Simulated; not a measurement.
# SiC (P6_3mc): H_C, q = +2, part 2 of 2

Wanted: the geometry of H_C at charge +2 in SiC (P6_3mc), and the states that it brings. We take a cell of 108 host atoms with 1 C taken out and 1 H put in.

Plane-wave PAW DFT, r2SCAN and PBEsol; relaxation and single points of a defect supercell at fixed charge in a uniform background.

So far: The structure; Relaxation, r2SCAN.

## (2) Relaxation, r2SCAN (continued)

Level of this step: plane-wave PAW DFT, r2SCAN; relaxation of all atoms of a defect supercell at fixed charge in a uniform background; PAW set soft_1.

Relaxation path:

```csv
step,energy less that of the first step (eV),largest force component (eV/Å)
1,0.0000,3.1917
2,-3.8918,1.2877
3,-4.9084,0.6149
4,-5.0383,0.3678
5,-5.0307,0.8446
6,-5.0632,0.1300
7,-5.0679,0.0366
8,-5.0683,0.0189
```

Relaxation step 5 was tried and not accepted.

The atoms that moved most (Å, from the sites as typed, ahead of the random displacement, the mean shift of all atoms taken out):

```csv
atom,dx,dy,dz,length
H59,0.143,0.506,-0.072,0.530
Si51,-0.010,-0.021,0.242,0.243
Si89,0.141,-0.115,-0.071,0.196
Si101,0.026,0.168,-0.043,0.175
Si53,-0.117,-0.119,-0.040,0.172
Si37,0.002,-0.016,0.042,0.046
C107,0.021,0.037,0.003,0.043
Si49,0.000,-0.007,0.037,0.038
```

The largest force component ends at 0.0189 eV/Å, within the tolerance of 0.02 eV/Å. The energy fell by 5.07 eV, counted from the randomly displaced start.

Neighbours of H59 at the end:

```csv
atom,distance (Å)
Si101,1.565
Si89,2.245
Si51,2.269
Si53,2.426
C107,2.616
C71,2.748
C104,2.775
C93,2.945
C95,2.947
```

## (3) Single point

Defect states can disperse in a cell of this size, so the energy is taken again at a 2×2×2 shifted mesh, on the relaxed structure. This run also reports how far each state near the gap is spread, and the spin density at the nuclei.

The sampling is now a 2×2×2 shifted mesh.

File qp2_M1.point/input.yaml:

```yaml
crystal:
  checkpoint: "../qp2_M1.relax.run"
  host: checkpoint
total_charge: 2
basis:
  ecutwfc: 500
  xc_grid: 2
hamiltonian:
  xc: r2scan
  pseudopotentials: { kind: paw, paw: { folder: soft_1 } }
kpoints:
  mp_grid: { grid: [2, 2, 2], shift: [0.5, 0.5, 0.5] }
magnetization:
  spin_polarized: true
  initial_magnetization: 1
  spin_locking: { lock_magnetization: hard }
scf:
  occupations: { method: fermi_dirac, width: 0.01 }
  max_iter: 100
output:
  forces: true
  eigenvalues: true
  charged_corrections:
    epsilon: [7.09, 7.09, 7.35]
    static_epsilon: [10.43, 10.43, 10.95]
    defect_position: [0.555556, 0.444444, 0.541528]
  eigenstates: { localisation: true }
  populations: true
  efg: {}
checkpoint:
  read: "../qp2_M1.relax.run"
  write: "../qp2_M1.point.run"
  compress: false
  write_wavefunctions: false
  write_every: 100000
```

Launch:

```bash
$ dft run input.yaml --threads 4 --pin off --max-ram 15073MiB --backend cpu --events-out ev --progress --plain --runs-dir out
```

Numbers of over 12 decimals in the logs are rounded to 6 here.

What it wrote:

```text
[...]
crystal.checkpoint: the structure is that of <dir>, a `relax` run, at its step 8: its result, under r2scan at a charge of 2 e; 108 atoms read, 0 with a starting moment; crystal.structure_sha256 for this input is
[...]
Crystal: 108 atoms, lattice volume = 1116.095 Å³
Basis set: ecut = 500 eV, 28399 PW (Γ), exchange–correlation on 144×144×240 points (8 copies of the dense FFT grid, shifted against one another)
Bands: 322, of which v1, the nominal top of the filled ones, is band 214 counted from 1 (213 counted from 0)
Symmetry: 1 space group operations
[...]
k-points: 4 of 8 (time reversal used)
[...]
Stability of the state it starts from, as read at its close in the collinear treatment: not read, because the mixer in use, unlike msr1, does not test its closes by its own steps (another_mixer); its run was given moments
Starting moments: Σ|m| = 1 μB on 108 of 108 sites; this step starts from the density that it was given
[...]
SCF iter  12: F=-47912.454614 eV  HF=-47912.454614 eV  |F-HF|=1.75e-10  |Δ(HF+E_count)|=   6.69e-9  Δρ=4.10e-7 (↑4.10e-7 ↓3.93e-7)  dr2=5.82e-9  dr2_τ=2.34e-11  dr2_m=1.75e-10  M=1.000 μB ∫|m|=1.139 μB  ethr=4.89e-12  ⟨swp⟩=3.2  Hψ=5963  notcnv=0
SCF 1 converged in 12 iterations: F = -47912.454614 eV  dr2 = 5.82e-9
[...]
this state was not tested for a lower state beside it, because the mixer in use, unlike msr1, does not test its closes by its own steps (another_mixer; see scf.mixing.algorithm and scf.lower_state_search)
SCF converged after 12 iterations
Magnetization: 1.0000 μB (214.0000 up, 213.0000 down)
Absolute magnetization: 1.1431 μB (∫|ρ↑−ρ↓|, with the PAW one-centre terms)
[...]
Per-site moments (μB) at R_I (Å): [(4.6292058001298836e-6, 0.773985), (0.00108897, 0.772008), (0.000683297, 0.772204), [... 105 left out ...]
Free energy (F): -47912.454614 eV
[...]
Internal energy: -47912.454614 eV  (E = F + TS)
E sigma→0 (E₀):  -47912.454614 eV
Fermi energy:    10.561092 (↑ 10.769311, ↓ 10.047001) eV
[...]
--- Forces (eV/Å), atoms counted from 1 ---
  atom   1  Si     0.05081245    -0.02331955     0.04655704
  atom   2  Si    -0.01575430    -0.00504222     0.00640588
  [... 20 atoms left out ...]
  atom  23  C      0.06446346    -0.05116857    -0.02423805
  [... 27 atoms left out ...]
  atom  51  Si     0.09078717    -0.10394409     0.05634746
  [... 1 atom left out ...]
  atom  53  Si    -0.09454837     0.06235622    -0.10740454
  [... 3 atoms left out ...]
  atom  57  C     -0.03393694     0.01143629    -0.05472220
  [... 1 atom left out ...]
  atom  59  H     -0.10946206     0.21588945    -0.10525252
  [... 29 atoms left out ...]
  atom  89  Si    -0.06494295    -0.10079540     0.11548493
  [... 2 atoms left out ...]
  atom  92  C      0.05981451    -0.04743126    -0.07790669
  atom  93  C     -0.07304087    -0.00225604    -0.00819168
  [... 1 atom left out ...]
  atom  95  C      0.04515895    -0.00470585    -0.03346321
  [... 5 atoms left out ...]
  atom 101  Si    -0.18609867    -0.08690210    -0.04907746
  [... 7 atoms left out ...]
  max |Σ_I F_I| component: 6.82e-2 eV/Å
--- PAW observables at the nuclei: V_zz in 10²¹ V/m², potentials from the cell's mean, atoms counted from 1 ---
  [... 44 lines on atoms farther from the defect left out ...]
  atom  23  C  V_zz =    +0.961061   η = 0.5496   by run symmetry: allowed
            electrostatic potential = -417.898438 V   contact ρ = 865.711859 e/Å³   contact ρ_s (e/Å³): all electrons +0.056726, valence +0.053352
  [... 54 lines on atoms farther from the defect left out ...]
  atom  51  Si V_zz =   +11.658024   η = 0.0283   by run symmetry: allowed
[...]
atom  53  Si V_zz =    +7.452726   η = 0.1745   by run symmetry: allowed
[...]
atom  57  C  V_zz =    +0.777135   η = 0.9009   by run symmetry: allowed
[...]
atom  59  H  V_zz =    +0.881636   η = 0.1418   by run symmetry: allowed
[...]
atom  89  Si V_zz =   +10.153200   η = 0.0945   by run symmetry: allowed
[...]
atom  92  C  V_zz =    +0.807525   η = 0.4093   by run symmetry: allowed
[...]
atom  93  C  V_zz =    +0.776192   η = 0.8457   by run symmetry: allowed
[...]
atom  95  C  V_zz =    +0.929508   η = 0.6309   by run symmetry: allowed
[...]
atom 101  Si V_zz =    +3.430605   η = 0.2238   by run symmetry: allowed
[...]
F Makov-Payne    = n/a  (the rows are of the electrons' constant alone; dft place-levels tells what screens the charge)
[...]
--- Band table (eV; the first three rows and the last of 8) ---
[...]
[... further k-points left out ...]
--- Löwdin populations: 108 sites ---
  site symbol       q [e]    m [muB]
     0     Si      2.9181    -0.0000
     1     Si      2.9186     0.0039
  [... 20 atoms left out ...]
    22      C      4.9371    -0.0039
  [... 27 atoms left out ...]
    50     Si      2.9647     0.0712
  [... 1 atom left out ...]
    52     Si      3.1014     0.3441
  [... 3 atoms left out ...]
    56      C      4.9444    -0.0020
  [... 1 atom left out ...]
    58      H      1.1297     0.0136
  [... 29 atoms left out ...]
    88     Si      3.0136     0.1678
  [... 2 atoms left out ...]
    91      C      4.9541    -0.0011
    92      C      4.9441    -0.0024
  [... 1 atom left out ...]
    94      C      4.9403    -0.0045
  [... 5 atoms left out ...]
   100     Si      3.0638     0.1292
  [... 7 atoms left out ...]
  spilling = 0.010172 (of n_electrons = 427.000000)
```

Run time: 8.1 min. Hardware: 4 threads of Arm Neoverse V2, shared host; peak memory 9.1 GiB.

The column dr2 measures how far the density is from self-consistency, as an energy; F and HF (Harris–Foulkes) agree once it is small.

Under r2SCAN at a 2×2×2 shifted mesh the largest force component on this structure is 0.22 eV/Å, so it isn't at rest in these settings.

From eigenstates.tsv, first k-point; energies on the run's zero. The participation number counts the atoms that a state is spread over, of 108; bands count from 0.

```csv
spin,band,energy (eV),occupation,participation,largest share on,share
down,207,8.619,1.00,68.8,C79,0.03
down,208,8.688,1.00,60.0,C58,0.04
down,209,8.799,1.00,67.3,C10,0.03
down,210,8.875,1.00,63.4,C24,0.04
down,211,8.935,1.00,58.4,C36,0.04
down,212,9.081,1.00,61.5,C36,0.03
down,213,10.764,0.00,13.5,Si53,0.16
down,214,11.537,0.00,14.6,Si51,0.17
down,215,11.723,0.00,17.4,Si53,0.15
down,216,12.199,0.00,76.1,Si101,0.03
down,217,12.362,0.00,95.2,Si89,0.03
up,208,8.681,1.00,59.0,C94,0.04
up,209,8.792,1.00,66.3,C10,0.03
up,210,8.868,1.00,63.2,C24,0.04
up,211,8.928,1.00,58.9,C36,0.04
up,212,9.075,1.00,60.7,C36,0.03
up,213,9.850,1.00,12.0,Si53,0.20
up,214,11.225,0.00,12.2,Si89,0.21
up,215,11.355,0.00,11.9,Si51,0.23
up,216,12.145,0.00,74.7,Si101,0.03
up,217,12.310,0.00,99.1,Si89,0.02
up,218,12.541,0.00,83.8,Si16,0.02
```

Under r2SCAN at the first k-point of a 2×2×2 shifted mesh, the highest filled state is spin up, spread over 12 of 108 atoms, and the lowest empty one, 0.91 eV above it, is spin down, spread over 13 of 108 atoms.

Löwdin populations of the atoms near the centre, and their excess over far atoms of the same element, which can also hold differences between inequivalent host sites (the log counts sites from 0):

```csv
atom,distance from the centre (Å),electrons,excess
H59,0.53,1.130,-
Si53,2.05,3.101,0.173
Si101,2.06,3.064,0.135
Si89,2.08,3.014,0.085
Si51,2.13,2.965,0.036
C95,3.05,4.940,-0.027
C93,3.06,4.944,-0.023
C23,3.07,4.937,-0.030
```

The largest moments in the atoms' spheres: Si53 0.06, H59 0.05, C11 0.03, C107 0.03, Si89 0.03, Si101 0.02 μB.

Isotropic hyperfine couplings from the contact spin densities (Fermi contact term with core polarisation, no dipolar part), the largest:

```csv
atom,isotope,distance from the centre (Å),contact spin density (e/Å³),A (MHz)
Si53,29Si,2.05,1.51,-198.6
Si101,29Si,2.06,1.02,-134.2
H59,1H,0.53,0.164,108.6
Si89,29Si,2.08,0.672,-88.4
Si5,29Si,4.75,0.263,-34.6
Si17,29Si,4.74,0.247,-32.6
C107,13C,3.12,0.188,31.4
Si51,29Si,2.13,0.199,-26.2
Si77,29Si,4.75,0.191,-25.1
C71,13C,3.08,0.131,21.9
```

## (4) Single point on the relaxed structure, PBEsol

PBEsol on the same structure is run to see how far the result rests on the functional, though not on the errors that semilocal functionals share. This run also reports how far each state near the gap is spread, and the spin density at the nuclei.

qp2_M1.pbesol/input.yaml, as its differences from qp2_M1.point/input.yaml of step 3:

```diff
@@ -5,7 +5,7 @@
 basis:
-  ecutwfc: 500
+  ecutwfc: 420
   xc_grid: 2
 hamiltonian:
-  xc: r2scan
-  pseudopotentials: { kind: paw, paw: { folder: soft_1 } }
+  xc: pbesol
+  pseudopotentials: { kind: paw, paw: { folder: soft_1 }, xc_functional: pbe }
 kpoints:
@@ -30,4 +30,3 @@
 checkpoint:
-  read: "../qp2_M1.relax.run"
-  write: "../qp2_M1.point.run"
+  write: "../qp2_M1.pbesol.run"
   compress: false
```

What it wrote:

```text
[...]
Crystal: 108 atoms, lattice volume = 1116.095 Å³
Basis set: ecut = 420 eV, 21747 PW (Γ), exchange–correlation on 128×128×216 points (8 copies of the dense FFT grid, shifted against one another)
Bands: 322, of which v1, the nominal top of the filled ones, is band 214 counted from 1 (213 counted from 0)
Symmetry: 1 space group operations
[...]
k-points: 4 of 8 (time reversal used)
[...]
Starting moments: Σ|m| = 1 μB on 108 of 108 sites
[...]
SCF iter   1: F=—  HF=-46794.020246 eV  |F-HF|=—  |Δ(HF+E_count)|=         —  Δρ=7.44e-2 (↑7.38e-2 ↓7.44e-2)  dr2=3.08e2  dr2_m=3.43e-2  M=1.000 μB ∫|m|=1.004 μB  β_m=0.30  ethr=3.10e-3  ⟨swp⟩=6.0  Hψ=11878  notcnv=0  defer=608
[...]
--- Band table (eV; the first three rows and the last of 8) ---
[...]
[... further k-points left out ...]
--- Löwdin populations: 108 sites ---
  site symbol       q [e]    m [muB]
     0     Si      2.9853     0.0001
     1     Si      2.9851     0.0039
  [... 20 atoms left out ...]
    22      C      4.8772     0.0013
  [... 27 atoms left out ...]
    50     Si      3.0310     0.0728
  [... 1 atom left out ...]
    52     Si      3.1480     0.2895
  [... 3 atoms left out ...]
    56      C      4.8845    -0.0002
  [... 1 atom left out ...]
    58      H      1.0986     0.0271
  [... 29 atoms left out ...]
    88     Si      3.0804     0.1601
  [... 2 atoms left out ...]
    91      C      4.8933     0.0014
    92      C      4.8840    -0.0004
  [... 1 atom left out ...]
    94      C      4.8802    -0.0003
  [... 5 atoms left out ...]
   100     Si      3.1334     0.1204
  [... 7 atoms left out ...]
  spilling = 0.009560 (of n_electrons = 427.000000)
[key lines of the parts left out:]
SCF converged after 11 iterations
Magnetization: 1.0000 μB (214.0000 up, 213.0000 down)
Free energy (F): -46695.997127 eV
Fermi energy:    10.393964 (↑ 10.701010, ↓ 9.873622) eV
```

Wall time 4.8 min (4 threads); peak memory 6.8 GiB; 19 min of CPU time.

Under PBEsol at a 2×2×2 shifted mesh the largest force component on this structure is 0.25 eV/Å, so it isn't at rest in these settings.

The largest moments in the atoms' spheres: H59 0.05, Si53 0.05, C11 0.03, C107 0.03, Si89 0.03, C47 0.02 μB.

Isotropic hyperfine couplings from the contact spin densities (Fermi contact term with core polarisation, no dipolar part), the largest:

```csv
atom,isotope,distance from the centre (Å),contact spin density (e/Å³),A (MHz)
Si53,29Si,2.05,0.986,-129.8
Si101,29Si,2.06,0.830,-109.3
H59,1H,0.53,0.159,105.6
Si89,29Si,2.08,0.474,-62.4
Si17,29Si,4.74,0.252,-33.1
```

From the caveats of place-levels on the r2SCAN run of this state at a 2×2×2 shifted mesh, each cut to its opening words:

- charge +2 (1 μB): it parts from the run that its charge is read beside by 2 carriers, of which the mean alone is read, by its potential at epsilon [7.09, 7.09, 7.35], taken for [...]
- charge +2 (1 μB): the far atoms show a dipole or second moment of the defect's charge, for which the correction takes or leaves out 0.063 eV: further moments aren't read, and [...]
- charge +2 (1 μB): flagged: stability check not made

## (5) Summary of results

```yaml
charge: +2
total_moment: 1.00 μB, locked in the input
energy_gained_in_the_first_finished_relaxation_of_this_state_as_set_up: 5.07 eV, from the randomly displaced start
largest_displacement_from_the_ideal_sites_r2scan: 0.53 Å
neighbours_of_h59_r2scan: Si 1.57, Si 2.24, Si 2.27, Si 2.43, C 2.62, C 2.75, C 2.78 Å
move_of_h59_off_its_site: 0.53 Å
highest_filled_state_at_the_first_k_point_r2scan_2x2x2_shifted_mesh: spin up, spread over 12 of 108 atoms
lowest_empty_state_at_the_first_k_point_r2scan_2x2x2_shifted_mesh: 0.91 eV above it, spin down, spread over 13 of 108 atoms
states_at_the_filling_edge_pbesol_2x2x2_shifted_mesh: highest filled above lowest empty
```

In words: At charge +2 the cell relaxes by 5.07 eV from its start (a figure that depends in part on that start) in its first finished relaxation; after the last one (r2SCAN) atoms stand up to 0.53 Å from the ideal sites; at the first k-point (r2SCAN, 2×2×2 shifted mesh) the highest filled state is spread over 12 of 108 atoms and the lowest empty one lies 0.91 eV above it. place-levels (r2SCAN) holds charge +2 at 1 μB, and puts (+3/+2) at 0.47 eV (no change of the lowest state) and (+2/+1) at 0.33 eV (no change of the lowest state) above the valence top, with a gap of 2.37 eV. The energy fell by 5.068 eV from the randomly displaced start; against the sites as typed, H59 ends farthest off, by 0.53 Å, once the mean shift is taken out. Under r2SCAN at a 2×2×2 shifted mesh the largest force component on this structure is 0.22 eV/Å, so it isn't at rest in these settings. Against a neutral run at the same places, place-levels reads the difference in charge as narrow (1.34 Å where it is widest against the cell, wide from 1.39 Å); the carrier so read can be that of either run. Under PBEsol at a 2×2×2 shifted mesh, the highest filled level lies above the lowest empty one, over k-points or spin channels, under a smearing of 0.01 eV. Limits (r2SCAN results): r2SCAN makes the gap too small and tends to spread out bound carriers; force components of up to 0.22 eV/Å remain in a run at the final settings.

[Logs are printed without paths, hosts, clocks, repeated set-up lines and the standing remarks that a program may print on its own settings, such as how far it seeks lower states.]

[Hosts, paths, dates, database ids (printed as entryN), source tags and the programs' standing remarks are cut or masked in the printed files.]

[A defect's name tells the site on which it was built; relaxed atoms can leave that site.]

[For some hosts the program warned that the k-mesh of the response run may be too coarse for force constants and the static dielectric constant; such warnings are not shown here.]
